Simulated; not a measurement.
# How many bands does the GW gap of CaS (Oldhamite) need?

How do accuracy and time trade against each other in G0W0 on CaS (Oldhamite)?

Calculated with an electronic-structure code; G0W0 on PBE, plane waves, PAW; PAW set soft_1.

Most raw output is cut from this account.

The database entry behind the starting cell differs from later determinations by our own check (0.1 to 0.3 % short, probably kX units), so it need not match the best structure at ambient conditions.

## (1) The starting structure

The structure is cubic, space group Fm-3m (No. 225). The conventional cell has a = 5.686 Å, b = 5.686 Å, c = 5.686 Å, α = 90.00°, β = 90.00°, γ = 90.00°. Nearest to Ca lie 6 S at 2.84 Å. Nearest to S lie 6 Ca at 2.84 Å. Farther neighbours and most contacts between anions are not listed.

The cell and positions come from the Crystallography Open Database and are kept as given unless a step says otherwise.

## (2) 48 empty bands, screening to 60 eV

Now the one-shot GW correction: screening in the RPA, then the self-energy of the levels asked for. This step takes PAW set soft_1 files.

File input.yaml:

```yaml
crystal:
  lattice:
    - [0.0, 2.843, 2.843]
    - [2.843, 0.0, 2.843]
    - [2.843, 2.843, 0.0]
  atoms:
    - { symbol: Ca, position: [0.0, 0.0, 0.0] }
    - { symbol: S, position: [0.5, 0.5, 0.5] }
kpoints:
  mp_grid: { grid: [6, 6, 6] }
hamiltonian:
  xc: pbe
  pseudopotentials: { kind: paw, paw: { folder: soft_1 } }
scf:
  occupations: { method: fixed }
gw:
  n_empty_bands: 48
  ecut_chi: 60
  qp_bands: [v2, c2]
  qp_kpoints: band_edges
  screening: { model: contour_deformation }
```

The run is started by

```console
$ dft run input.yaml --threads 24 --pin off --max-ram 82944MiB --backend cuda --events-out ev --progress --plain --runs-dir out --devices 1 --max-vram 78GiB
```

Elapsed: 3.6 s, on 1 × NVIDIA GB200 (shared by 2 runs) with 24 threads of Arm Neoverse V2, shared host; peak memory 1.1 GiB; 8.4 s of CPU time.

Numbers from this step:

```yaml
bands_summed: 56
rpa_eps_infinity_on_this_mesh_eigenvalues: 4.712, 4.712, 4.712
plane_waves_in_the_screening_matrix: 59
q_points_in_the_mesh: 216
g0w0_gap_on_the_mesh: 3.882 eV
k_of_the_valence_top: 0, 0, 0
k_of_the_conduction_bottom: 0, -0.5, -0.5
starting_gap_on_the_mesh: 2.350 eV
z_at_the_valence_top: 0.7724
z_at_the_conduction_bottom: 0.8070
least_direct_g0w0_gap_on_the_computed_points: 4.827 eV
```

The gap on the mesh goes from 2.35 eV to 3.88 eV, a correction of +1.53 eV. Between the two edge states, bare exchange in place of the xc potential would open the gap by 7.67 eV, and correlation takes back 6.13 eV.

## (3) 137 empty bands, screening to 120 eV

Bands and screening cutoff are moved together, since each hides the error of the other.

Edit input.yaml of step 2 so:

```diff
@@ -16,4 +16,4 @@
 gw:
-  n_empty_bands: 48
-  ecut_chi: 60
+  n_empty_bands: 137
+  ecut_chi: 120
   qp_bands: [v2, c2]
```

Elapsed: 4.2 s, on 1 × NVIDIA GB200 (shared by 2 runs) with 24 threads; peak memory 1.2 GiB.

This step gave:

- bands summed: 145
- RPA ε∞ on this mesh (eigenvalues): 4.705, 4.705, 4.705
- plane waves in the screening matrix: 137
- q-points in the mesh: 216
- G0W0 gap on the mesh: 4.077 eV
- k of the valence top: 0, 0, 0
- k of the conduction bottom: 0, -0.5, -0.5
- starting gap on the mesh: 2.350 eV
- Z at the valence top: 0.7664
- Z at the conduction bottom: 0.8054
- least direct G0W0 gap on the computed points: 4.980 eV

Against the run with 6×6×6 mesh, 48 empty bands, screening to 60 eV, PAW set soft_1 files, the gap moves by +0.19 eV.

## (4) 295 empty bands, screening to 200 eV

Edit input.yaml of step 3 so:

```diff
@@ -16,4 +16,4 @@
 gw:
-  n_empty_bands: 137
-  ecut_chi: 120
+  n_empty_bands: 295
+  ecut_chi: 200.0
   qp_bands: [v2, c2]
```

Elapsed: 5.8 s, on 1 × NVIDIA GB200 (shared by 2 runs) with 24 threads; peak memory 1.3 GiB.

This step gave:

| Property | Result |
| --- | --- |
| bands summed | 303 |
| RPA ε∞ on this mesh (eigenvalues) | 4.703, 4.703, 4.703 |
| plane waves in the screening matrix | 283 |
| G0W0 gap on the mesh | 4.186 eV |
| k of the valence top | 0, 0, 0 |
| k of the conduction bottom | 0, -0.5, -0.5 |
| starting gap on the mesh | 2.350 eV |
| least direct G0W0 gap on the computed points | 5.068 eV |

Against the run with 6×6×6 mesh, 137 empty bands, screening to 120 eV, PAW set soft_1 files, the gap moves by +0.11 eV.

## (5) Changing the k mesh: 4×4×4 mesh, 137 empty bands, screening to 120 eV, PAW set soft_1 files

Only the mesh changes. It samples the long-range screening, which converges on its own terms. Bands and cutoff differ from the step before, so it is read against an earlier run that matches them.

Edit input.yaml of step 4 so:

```diff
@@ -9,3 +9,3 @@
 kpoints:
-  mp_grid: { grid: [6, 6, 6] }
+  mp_grid: { grid: [4, 4, 4] }
 hamiltonian:
@@ -16,4 +16,4 @@
 gw:
-  n_empty_bands: 295
-  ecut_chi: 200.0
+  n_empty_bands: 137
+  ecut_chi: 120
   qp_bands: [v2, c2]
```

Elapsed: 2 s, on 1 × NVIDIA GB200 (shared by 2 runs) with 24 threads; peak memory 1.2 GiB.

Numbers from this step:

```yaml
bands_summed: 145
rpa_eps_infinity_on_this_mesh_eigenvalues: 5.044, 5.044, 5.044
plane_waves_in_the_screening_matrix: 137
g0w0_gap_on_the_mesh: 4.052 eV
k_of_the_valence_top: 0, 0, 0
k_of_the_conduction_bottom: 0, -0.5, -0.5
starting_gap_on_the_mesh: 2.342 eV
least_direct_g0w0_gap_on_the_computed_points: 4.953 eV
```

Against the run with 6×6×6 mesh, 137 empty bands, screening to 120 eV, PAW set soft_1 files, the gap moves by −0.03 eV.

## (6) Changing the frequency model: 6×6×6 mesh, 137 empty bands, screening to 120 eV, plasmon pole, PAW set soft_1 files

A plasmon pole stands in for the full frequency dependence of the screening; this run shows what that costs in accuracy.

Edit input.yaml of step 5 so:

```diff
@@ -9,3 +9,3 @@
 kpoints:
-  mp_grid: { grid: [4, 4, 4] }
+  mp_grid: { grid: [6, 6, 6] }
 hamiltonian:
@@ -20,2 +20,2 @@
   qp_kpoints: band_edges
-  screening: { model: contour_deformation }
+  screening: { model: godby_needs }
```

Wall time 4.7 s (1 × NVIDIA GB200 (shared by 2 runs) with 24 threads); peak memory 1.3 GiB; 22 s of CPU time.

This step gave:

```yaml
bands_summed: 145
plasmon_pole_fit_frequency: 21.91 eV
rpa_eps_infinity_on_this_mesh_eigenvalues: 4.705, 4.705, 4.705
plane_waves_in_the_screening_matrix: 137
g0w0_gap_on_the_mesh: 4.056 eV
k_of_the_valence_top: 0, 0, 0
k_of_the_conduction_bottom: 0, -0.5, -0.5
starting_gap_on_the_mesh: 2.350 eV
least_direct_g0w0_gap_on_the_computed_points: 4.980 eV
```

Against the run with 6×6×6 mesh, 137 empty bands, screening to 120 eV, PAW set soft_1 files, the gap moves by −0.02 eV.

## (7) Changing the files: 6×6×6 mesh, 137 empty bands, screening to 120 eV, hard PAW files

Other atomic data (hard PAW) test the pseudisation: the cutoff goes from 420 to 520 eV, with the same valence electrons.

This step: G0W0 on PBE, plane waves, PAW.

input.yaml, the sections that differ from step 6:

```yaml
hamiltonian:
  xc: pbe
  pseudopotentials: { kind: paw, source: dft }
gw:
  n_empty_bands: 137
  ecut_chi: 120
  qp_bands: [v2, c2]
  qp_kpoints: band_edges
  screening: { model: contour_deformation }
# crystal, kpoints, scf: as in step 6
```

Wall time 4.2 s (1 × NVIDIA GB200 (shared by 2 runs) with 24 threads); peak memory 1.2 GiB.

This step gave:

```yaml
bands_summed: 145
rpa_eps_infinity_on_this_mesh_eigenvalues: 4.703, 4.703, 4.703
plane_waves_in_the_screening_matrix: 137
g0w0_gap_on_the_mesh: 4.019 eV
k_of_the_valence_top: 0, 0, 0
k_of_the_conduction_bottom: 0, -0.5, -0.5
starting_gap_on_the_mesh: 2.352 eV
least_direct_g0w0_gap_on_the_computed_points: 4.924 eV
```

Against the run with 6×6×6 mesh, 137 empty bands, screening to 120 eV, PAW set soft_1 files, the gap moves by −0.06 eV.

## (8) Convergence and cost

Times are wall times on 1 × NVIDIA GB200 (shared by 2 runs) with 24 threads of Arm Neoverse V2, shared host, good to a factor of about two.

| mesh | files | frequency | bands summed | cutoff (eV) | start (eV) | G0W0 (eV) | time | host memory (GiB) |
| --- | --- | --- | --- | --- | --- | --- | --- | --- |
| 6×6×6 | PAW set soft_1 | contour deformation | 56 | 60 | 2.350 | 3.882 | 3.6 s | 1.1 |
| 6×6×6 | PAW set soft_1 | contour deformation | 145 | 120 | 2.350 | 4.077 | 4.2 s | 1.2 |
| 6×6×6 | PAW set soft_1 | contour deformation | 303 | 200 | 2.350 | 4.186 | 5.8 s | 1.3 |
| 4×4×4 | PAW set soft_1 | contour deformation | 145 | 120 | 2.342 | 4.052 | 2 s | 1.2 |
| 6×6×6 | PAW set soft_1 | plasmon pole | 145 | 120 | 2.350 | 4.056 | 4.7 s | 1.3 |
| 6×6×6 | hard PAW | contour deformation | 145 | 120 | 2.352 | 4.019 | 4.2 s | 1.2 |

How the two edges are built up, in eV (the quasiparticle level is the starting level plus Σx plus Σc less Vxc):

| run | edge | start | Σx | Σc | Vxc | Z | QP |
| --- | --- | --- | --- | --- | --- | --- | --- |
| 56 bands | valence top | 6.03 | -18.07 | 2.34 | -15.18 | 0.77 | 5.48 |
| 56 bands | conduction bottom | 8.38 | -5.73 | -3.79 | -10.50 | 0.81 | 9.36 |
| 145 bands | valence top | 6.03 | -18.07 | 1.97 | -15.18 | 0.77 | 5.12 |
| 145 bands | conduction bottom | 8.38 | -5.73 | -3.96 | -10.50 | 0.81 | 9.19 |
| 303 bands | valence top | 6.03 | -18.07 | 1.79 | -15.18 | 0.77 | 4.94 |
| 303 bands | conduction bottom | 8.38 | -5.73 | -4.04 | -10.50 | 0.80 | 9.12 |

## (9) Results

```
56 bands, 60 eV                     : 3.882 eV
145 bands, 120 eV                   : 4.077 eV
303 bands, 200 eV                   : 4.186 eV
estimated limit in bands and cutoff : 4.29 eV
mesh and start                      : 6×6×6, PBE
```

A line in one over the bands through the two highest rungs gives 4.29 eV, +0.10 eV from the top rung; the pair below gives 4.20 eV, so the estimate is still climbing. The rungs stand 0.40 eV (56 bands), 0.21 eV (145 bands) and 0.10 eV (303 bands) from it. From 56 to 303 bands the gap moves by +0.30 eV. Σc changes by −0.54 eV at the valence top and −0.24 eV at the conduction bottom, so the valence edge carries most of the change. On the 4×4×4 mesh in place of 6×6×6 the gap differs by −0.03 eV, of which −0.01 eV is already in the start. The plasmon-pole model gives −0.02 eV against contour deformation, 1 % of the correction, and saved no time in this program. Hard PAW files move the gap by −0.06 eV at equal bands and cutoff, +0.002 eV of it in the start. The cheapest rung within 0.1 eV of this estimate is that with 303 bands (5.8 s).

[Paths, hosts, dates, memory and timing lines, banners, echoed tables and standing remarks are left out of the program output.]

[Logs are printed without paths, hosts, clocks, repeated set-up lines and the standing remarks that a program may print on its own settings, such as how far it seeks lower states.]

[Runs of the session that timed out or met a known fault of the program may be left out.]

[Cells called generated may have been cut or substituted from an entry of the Crystallography Open Database or the Materials Project.]

[Hosts, paths, dates, database ids (printed as entryN), source tags and the programs' standing remarks are cut or masked in the printed files.]
